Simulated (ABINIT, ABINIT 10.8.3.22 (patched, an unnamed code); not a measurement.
## SiC (Moissanite): bands and cutoff in G0W0 with ABINIT

What does each rung of G0W0 on SiC (Moissanite) cost, and what does it buy?

Method: LDA and many-body steps on it, plane waves, in ABINIT 10.8.3.22 (patched build).

### 1. The starting structure

Symmetry: P6_3mc, No. 186, hexagonal system. The conventional cell has a = 3.076 Å, b = 3.076 Å, c = 5.048 Å, α = 90.00°, β = 90.00°, γ = 120.00°. Nearest to Si lie 4 C at 1.87 to 1.94 Å. Nearest to C lie 4 Si at 1.87 to 1.94 Å. Farther neighbours are not listed.

The cell and positions come from the Crystallography Open Database and are kept as given unless a step says otherwise.

### 2. Empty states on the mesh, 3×3×2 mesh, 143 bands

This step: ABINIT 10.8.3.22 (patched build); DFT, LDA, plane waves, norm-conserving pseudopotentials.

The sums over transitions need many empty states on a uniform mesh; this step solves for them.

File run.abi:

```
acell 3*1.0 Angstrom
rprim 
  3.075999999976 0.000000000005 0.000000000000
  -1.537999999993 2.663894142018 0.000000000000
  0.000000000000 0.000000000000 5.048000000000
ntypat 2
znucl 14 6
natom 4
typat 1 1 2 2
xred 
  0.333333333333 0.666666666667 0.000000000000
  0.666666666667 0.333333333333 0.500000000000
  0.333333333333 0.666666666667 0.385000000000
  0.666666666667 0.333333333333 0.885000000000
pp_dirpath "pseudos"
pseudos "Si.upf, C.upf"
ecut 37
ngkpt 3 3 2
nshiftk 1
shiftk 0 0 0
kptopt 1
chksymbreak 0
iscf -2
irdden 1
istwfk *1
nband 143
nbdbuf 12
tolwfr 1e-09
nstep 60
prtvol 0
indata_prefix "in"
outdata_prefix "out"
tmpdata_prefix "tmp"
```

Run with:

```
abinit run.abi > log
```

Numbers of over 12 decimals in the logs are rounded to 6 here.

What it wrote:

```text
.Version 10.8.3.22 of ABINIT. v10.8.2 released Aug 2026.

 Symmetries : space group P6_3 m c (#186); Bravais hP (primitive hexag.)
[... echo of the input left out ...]
== DATASET  1 ==================================================================
-   mpi_nproc: 1, omp_nthreads: -1 (-1 if OMP is not activated)

--- !DatasetInfo
iteration_state: {dtset: 1, }
dimensions: {natom: 4, nkpt: 6, mband: 143, nsppol: 1, nspinor: 1, nspden: 1, mpw: 3018, }
cutoff_energies: {ecut:  37.0, pawecutdg:  -1.0, }
[...]
3.90150    3.90150    3.92816    3.97612    3.97612    3.98830    3.99223    3.99223
   4.00476    4.00476    4.00821    4.01902    4.14424    4.15247    4.17501    4.17501
   4.27128    4.29790    4.29790    4.49344    4.49351    4.54784    4.62885
 prteigrs : prtvol=0 or 1, do not print more k-points.

== END DATASET(S) ==============================================================
================================================================================

 -outvars: echo values of variables after computation  --------
            nband         143
             nkpt           6
          spgroup         186
 [... the other variables as echoed above ...]

 Calculation completed.
```

Wall time 1.8 min (1 MPI rank of Arm Neoverse N1, shared host); peak memory 0.1 GiB.

This step gave:

| Item | Value |
| --- | --- |
| gap | 2.222 eV |
| k of the valence top | 0, 0, 0 |
| k of the conduction bottom | 0.3333, 0.3333, 0 |
| least direct gap | 4.311 eV |
| k points computed | 6 |
| lowest point of the top converged band, above the valence top | 101.6631 eV |

On this mesh the gap is 2.222 eV.

The density comes from a self-consistent run that is not shown.

### 3. Screening, 3×3×2 mesh, 23 bands, screening to 76.2 eV

The RPA dielectric matrix is built and inverted for each q.

This step: RPA screening on LDA, plane waves, norm-conserving pseudopotentials.

run.abi, as its differences from that of step 2:

```diff
@@ -22,10 +22,11 @@
 chksymbreak 0
-iscf -2
-irdden 1
 istwfk *1
-nband 143
-nbdbuf 12
-tolwfr 1e-09
-nstep 60
-prtvol 0
+occopt 1
+irdwfk 1
+optdriver 3
+nband 23
+ecuteps 2.8
+inclvkb 2
+awtr 1
+symchi 1
 indata_prefix "in"
```

Run with:

```
abinit run.abi > log
```

What it wrote:

```text
.Version 10.8.3.22 of ABINIT. v10.8.2 released Aug 2026.

 Symmetries : space group P6_3 m c (#186); Bravais hP (primitive hexag.)
[... echo of the input left out ...]
== DATASET  1 ==================================================================
-   mpi_nproc: 1, omp_nthreads: -1 (-1 if OMP is not activated)

--- !DatasetInfo
iteration_state: {dtset: 1, }
dimensions: {natom: 4, nkpt: 6, mband: 23, nsppol: 1, nspinor: 1, nspden: 1, mpw: 3018, }
cutoff_energies: {ecut:  37.0, pawecutdg:  -1.0, }
electrons: {nelect:   1.60000000E+01, charge:   0.00000000E+00, occopt:   1.00000000E+00, tsmear:   1.00000000E-02, }

 SCREENING: Calculation of the susceptibility and dielectric matrices

 Based on a program developped by R.W. Godby, V. Olevano, G. Onida, and L. Reining.
 Incorporated in ABINIT by V. Olevano, G.-M. Rignanese, and M. Torrent.
.Using double precision arithmetic ; gwpc =  8

[... cell and pseudopotentials left out ...]
--------------------------------------------------------------------------------

 ==== K-mesh for the wavefunctions ====
 Number of points in the irreducible wedge :     6
[... list of points left out ...]
 Together with 12 symmetry operations and time-reversal symmetry
 yields    18 points in the full Brillouin Zone.

 ==== Q-mesh for the screening function ====
 Number of points in the irreducible wedge :     6
[... list of points left out ...]
 Together with 12 symmetry operations and time-reversal symmetry
 yields    18 points in the full Brillouin Zone.

 setmesh: FFT mesh size selected  =    18x   18x   36
          total number of points  =        11664

 vcoul_init : cutoff-mode = AUXILIARY_FUNCTION
 q-points for optical limit:   1
     1)      0.000010    0.000020    0.000030

- screening: taking advantage of time-reversal symmetry
- Maximum band index for partially occupied states nbvw = 8
- Remaining bands to be divided among processors   nbcw = 15
- Number of bands treated by each node ~15

 Number of electrons calculated from density =   16.0000; Expected =   16.0000
 average of density, n =  0.057319
 r_s =    1.6089
 omega_plasma =   23.0944 [eV]

 calculating chi0 at frequencies [eV] :
  1    0.000000E+00    0.000000E+00
  2    0.000000E+00    2.309436E+01

--------------------------------------------------------------------------------
  q-point number  1        q = ( 0.000000, 0.000000, 0.000000) [r.l.u.]
--------------------------------------------------------------------------------
[... chi0 elements left out ...]
 For q-point:  0.000010 0.000020 0.000030
  dielectric constant =   8.9650
  dielectric constant without local fields =   9.5878

  Average fulfillment of the sum rule on Im[epsilon] for q-point    1 :     37.94  [%]
[... wings left out ...]
  q-point number  2        q = ( 0.333333, 0.000000, 0.000000) [r.l.u.]
--------------------------------------------------------------------------------
[... chi0 elements left out ...]
  Average fulfillment of the sum rule on Im[epsilon] for q-point    2 :     50.90  [%]

 [... 4 further q-points ...]
```

Run time: 6.1 s. Hardware: 1 MPI rank; peak memory 0.11 GiB.

This step gave:

```
ε∞ with local fields, on this mesh, along the program's q direction : 8.965
the same without local fields                                       : 9.588
plasma frequency                                                    : 23.09 eV
plane waves in the screening matrix                                 : 67
```

Local fields lower ε∞ by 6 %. On a Γ-centred mesh this coarse the value itself is usually too large, while a short band sum pulls it down.

### 4. 23 bands, 76.2 eV

The self-energy is evaluated for the states that the input lists, and the levels follow from it, in one-shot runs by the linearised quasiparticle equation.

This step: G0W0 on LDA, plane waves, norm-conserving pseudopotentials.

run.abi, as its differences from that of step 3:

```diff
@@ -25,8 +25,19 @@
 irdwfk 1
-optdriver 3
+optdriver 4
 nband 23
+gwcalctyp 0
+ecutsigx 37
+symsigma 1
+nkptgw 3
+kptgw 
+  0.0000000000 0.0000000000 0.0000000000
+  0.3333333333 0.3333333333 0.0000000000
+  0.3333333333 0.0000000000 0.0000000000
+bdgw 
+  6 10
+  7 10
+  7 10
 ecuteps 2.8
-inclvkb 2
-awtr 1
-symchi 1
+irdscr 1
+ppmodel 1
 indata_prefix "in"
```

Run with:

```
abinit run.abi > log
```

What it wrote:

```text
.Version 10.8.3.22 of ABINIT. v10.8.2 released Aug 2026.

 Symmetries : space group P6_3 m c (#186); Bravais hP (primitive hexag.)
[... echo of the input left out ...]
== DATASET  1 ==================================================================
-   mpi_nproc: 1, omp_nthreads: -1 (-1 if OMP is not activated)

--- !DatasetInfo
iteration_state: {dtset: 1, }
dimensions: {natom: 4, nkpt: 6, mband: 23, nsppol: 1, nspinor: 1, nspden: 1, mpw: 3018, }
cutoff_energies: {ecut:  37.0, pawecutdg:  -1.0, }
electrons: {nelect:   1.60000000E+01, charge:   0.00000000E+00, occopt:   1.00000000E+00, tsmear:   1.00000000E-02, }

 SIGMA: Calculation of the GW corrections

 Based on a program developped by R.W. Godby, V. Olevano, G. Onida, and L. Reining.
 Incorporated in ABINIT by V. Olevano, G.-M. Rignanese, and M. Torrent.
.Using double precision arithmetic ; gwpc =  8

[... cell and pseudopotentials left out ...]
--------------------------------------------------------------------------------

 ==== K-mesh for the wavefunctions ====
 Number of points in the irreducible wedge :     6
[... list of points left out ...]
 Together with 12 symmetry operations and time-reversal symmetry
 yields    18 points in the full Brillouin Zone.

 ==== Q-mesh for screening function ====
 Number of points in the irreducible wedge :     6
[... list of points left out ...]
 Together with 12 symmetry operations and time-reversal symmetry
 yields    18 points in the full Brillouin Zone.

 vcoul_init : cutoff-mode = AUXILIARY_FUNCTION
 q-points for optical limit:   1
     1)      0.000010    0.000020    0.000030
 setmesh: FFT mesh size selected  =    27x   27x   54
          total number of points  =        39366

 Number of electrons calculated from density =   16.0000; Expected =   16.0000
 average of density, n =  0.057319
 r_s =    1.6089
 omega_plasma =   23.0944 [eV]

 === KS Band Gaps ===
  >>>> For spin  1
   Minimum direct gap =   4.3111 [eV], located at k-point      :   0.3333  0.0000  0.0000
   Fundamental gap    =   2.2220 [eV], Top of valence bands at :   0.0000  0.0000  0.0000
                                       Bottom of conduction at :   0.3333  0.3333  0.0000
 SIGMA fundamental parameters:
 PLASMON POLE MODEL  1
 number of plane-waves for SigmaX                 2997
 number of plane-waves for SigmaC and W             67
 number of plane-waves for wavefunctions          2997
 number of bands                                    23
 number of independent spin polarizations            1
 number of spinorial components                      1
 number of k-points in IBZ                           6
 number of q-points in IBZ                           6
 number of symmetry operations                      12
 number of k-points in BZ                           18
 number of q-points in BZ                           18
 number of frequencies for dSigma/dE                 9
 frequency step for dSigma/dE [eV]                0.25
 number of omega for Sigma on real axis              0
 max omega for Sigma on real axis  [eV]           0.00
 zcut for avoiding poles [eV]                     0.10

 EPSILON^-1 parameters (SCR file):
 dimension of the eps^-1 matrix on file             67
 dimension of the eps^-1 matrix used                67
 number of plane-waves for wavefunctions          2997
 number of bands                                    23
 number of q-points in IBZ                           6
 number of frequencies                               2
 number of real frequencies                          1
 number of imag frequencies                          1

 matrix elements of self-energy operator (all in [eV])

 Perturbative Calculation

--- !SelfEnergy_ee
iteration_state: {dtset: 1, }
kpoint     : [   0.000,    0.000,    0.000, ]
spin       : 1
KS_gap     :    4.582
QP_gap     :    5.433
Delta_QP_KS:    0.851
data: !SigmaeeData |
     Band     E0 <VxcDFT>   SigX SigC(E0)      Z dSigC/dE  Sig(E)    E-E0       E
        6   7.133 -14.990 -17.767   3.611   0.806  -0.240 -14.318   0.672   7.804
        7   7.133 -14.990 -17.767   3.611   0.806  -0.240 -14.318   0.672   7.804
        8   7.406 -14.790 -16.951   3.080   0.809  -0.236 -14.047   0.744   8.150
        9  11.988 -12.231  -6.614  -3.671   0.820  -0.220 -10.636   1.595  13.583
       10  13.440 -12.726  -6.990  -3.870   0.810  -0.235 -11.215   1.511  14.951

--- !SelfEnergy_ee
iteration_state: {dtset: 1, }
kpoint     : [   0.333,    0.333,    0.000, ]
spin       : 1
KS_gap     :    6.273
QP_gap     :    7.392
Delta_QP_KS:    1.119
data: !SigmaeeData |
     Band     E0 <VxcDFT>   SigX SigC(E0)      Z dSigC/dE  Sig(E)    E-E0       E
        7   3.355 -12.968 -16.502   3.759   0.791  -0.264 -12.790   0.178   3.532
[...]
--- !SelfEnergy_ee
iteration_state: {dtset: 1, }
kpoint     : [   0.333,    0.000,    0.000, ]
spin       : 1
KS_gap     :    4.311
QP_gap     :    5.275
Delta_QP_KS:    0.964
data: !SigmaeeData |
     Band     E0 <VxcDFT>   SigX SigC(E0)      Z dSigC/dE  Sig(E)    E-E0       E
[...]
8   6.203 -14.579 -17.688   3.721   0.803  -0.245 -14.087   0.491   6.694
        9  10.514 -10.835  -5.676  -3.408   0.831  -0.203  -9.380   1.455  11.969
       10  12.172 -11.492  -6.132  -3.379   0.825  -0.212  -9.857   1.635  13.807

== END DATASET(S) ==============================================================
================================================================================

 -outvars: echo values of variables after computation  --------
           etotal      0.0000000000E+00
            nband          23
             nkpt           6
          spgroup         186
 [... the other variables as echoed above ...]

 Calculation completed.
```

It took 5 s on 1 MPI rank; peak memory 0.11 GiB.

Numbers from this step:

- G0W0 gap on the points computed: 2.774 eV
- starting gap on the mesh: 2.222 eV
- k of the valence top: 0, 0, 0
- k of the conduction bottom: 0.3333, 0.3333, 0
- Z at the valence top: 0.809
- Z at the conduction bottom: 0.836
- least direct G0W0 gap on the computed points: 5.275 eV

The gap on the mesh goes from 2.22 eV to 2.77 eV, a correction of +0.55 eV.

### 5. Screening, 3×3×2 mesh, 58 bands, screening to 141.5 eV

This step: RPA screening on LDA, plane waves, norm-conserving pseudopotentials.

run.abi, as its differences from that of step 4:

```diff
@@ -25,19 +25,8 @@
 irdwfk 1
-optdriver 4
-nband 23
-gwcalctyp 0
-ecutsigx 37
-symsigma 1
-nkptgw 3
-kptgw 
-  0.0000000000 0.0000000000 0.0000000000
-  0.3333333333 0.3333333333 0.0000000000
-  0.3333333333 0.0000000000 0.0000000000
-bdgw 
-  6 10
-  7 10
-  7 10
-ecuteps 2.8
-irdscr 1
-ppmodel 1
+optdriver 3
+nband 58
+ecuteps 5.2
+inclvkb 2
+awtr 1
+symchi 1
 indata_prefix "in"
```

Run with:

```
abinit run.abi > log
```

What it wrote:

```text
.Version 10.8.3.22 of ABINIT. v10.8.2 released Aug 2026.

 Symmetries : space group P6_3 m c (#186); Bravais hP (primitive hexag.)
[... echo of the input left out ...]
== DATASET  1 ==================================================================
-   mpi_nproc: 1, omp_nthreads: -1 (-1 if OMP is not activated)

--- !DatasetInfo
iteration_state: {dtset: 1, }
dimensions: {natom: 4, nkpt: 6, mband: 58, nsppol: 1, nspinor: 1, nspden: 1, mpw: 3018, }
cutoff_energies: {ecut:  37.0, pawecutdg:  -1.0, }
electrons: {nelect:   1.60000000E+01, charge:   0.00000000E+00, occopt:   1.00000000E+00, tsmear:   1.00000000E-02, }

 SCREENING: Calculation of the susceptibility and dielectric matrices

 Based on a program developped by R.W. Godby, V. Olevano, G. Onida, and L. Reining.
 Incorporated in ABINIT by V. Olevano, G.-M. Rignanese, and M. Torrent.
.Using double precision arithmetic ; gwpc =  8

[... cell and pseudopotentials left out ...]
--------------------------------------------------------------------------------

 ==== K-mesh for the wavefunctions ====
 Number of points in the irreducible wedge :     6
[... list of points left out ...]
 Together with 12 symmetry operations and time-reversal symmetry
 yields    18 points in the full Brillouin Zone.

 ==== Q-mesh for the screening function ====
 Number of points in the irreducible wedge :     6
[... list of points left out ...]
 Together with 12 symmetry operations and time-reversal symmetry
 yields    18 points in the full Brillouin Zone.

 setmesh: FFT mesh size selected  =    20x   20x   36
          total number of points  =        14400

 vcoul_init : cutoff-mode = AUXILIARY_FUNCTION
 q-points for optical limit:   1
     1)      0.000010    0.000020    0.000030

- screening: taking advantage of time-reversal symmetry
- Maximum band index for partially occupied states nbvw = 8
- Remaining bands to be divided among processors   nbcw = 50
- Number of bands treated by each node ~50

 Number of electrons calculated from density =   16.0000; Expected =   16.0000
 average of density, n =  0.057319
 r_s =    1.6089
 omega_plasma =   23.0944 [eV]

 calculating chi0 at frequencies [eV] :
  1    0.000000E+00    0.000000E+00
  2    0.000000E+00    2.309436E+01

--------------------------------------------------------------------------------
  q-point number  1        q = ( 0.000000, 0.000000, 0.000000) [r.l.u.]
--------------------------------------------------------------------------------
[... chi0 elements left out ...]
 For q-point:  0.000010 0.000020 0.000030
  dielectric constant =   8.8010
  dielectric constant without local fields =   9.6346

  Average fulfillment of the sum rule on Im[epsilon] for q-point    1 :     69.26  [%]
[... wings left out ...]
  q-point number  2        q = ( 0.333333, 0.000000, 0.000000) [r.l.u.]
--------------------------------------------------------------------------------
[... chi0 elements left out ...]
  Average fulfillment of the sum rule on Im[epsilon] for q-point    2 :     76.63  [%]

 [... 4 further q-points ...]
```

It took 16 s on 1 MPI rank; peak memory 0.16 GiB.

This step gave:

| Property | Result |
| --- | --- |
| ε∞ with local fields, on this mesh, along the program's q direction | 8.801 |
| the same without local fields | 9.635 |
| plasma frequency | 23.09 eV |
| plane waves in the screening matrix | 147 |

(Part 1 of 2 ends here.)

[Paths, hosts, dates, memory and timing lines, banners, echoed tables and standing remarks are left out of the program output.]

[Logs are printed without paths, hosts, clocks, repeated set-up lines and the standing remarks that a program may print on its own settings, such as how far it seeks lower states.]

[Runs of the session that timed out or met a known fault of the program may be left out.]

[Hosts, paths, dates, database ids (printed as entryN), source tags and the programs' standing remarks are cut or masked in the printed files.]

[G0W0 gaps are taken among the corrected bands and points alone; a level outside them can change the order at an edge.]

[Where the unnamed code stands beside ABINIT at settings called matched, ABINIT's density can come from a denser mesh and the files from another edition; pairs whose starting gaps differed by over 0.03 eV were left out, so agreement reads better than it is.]
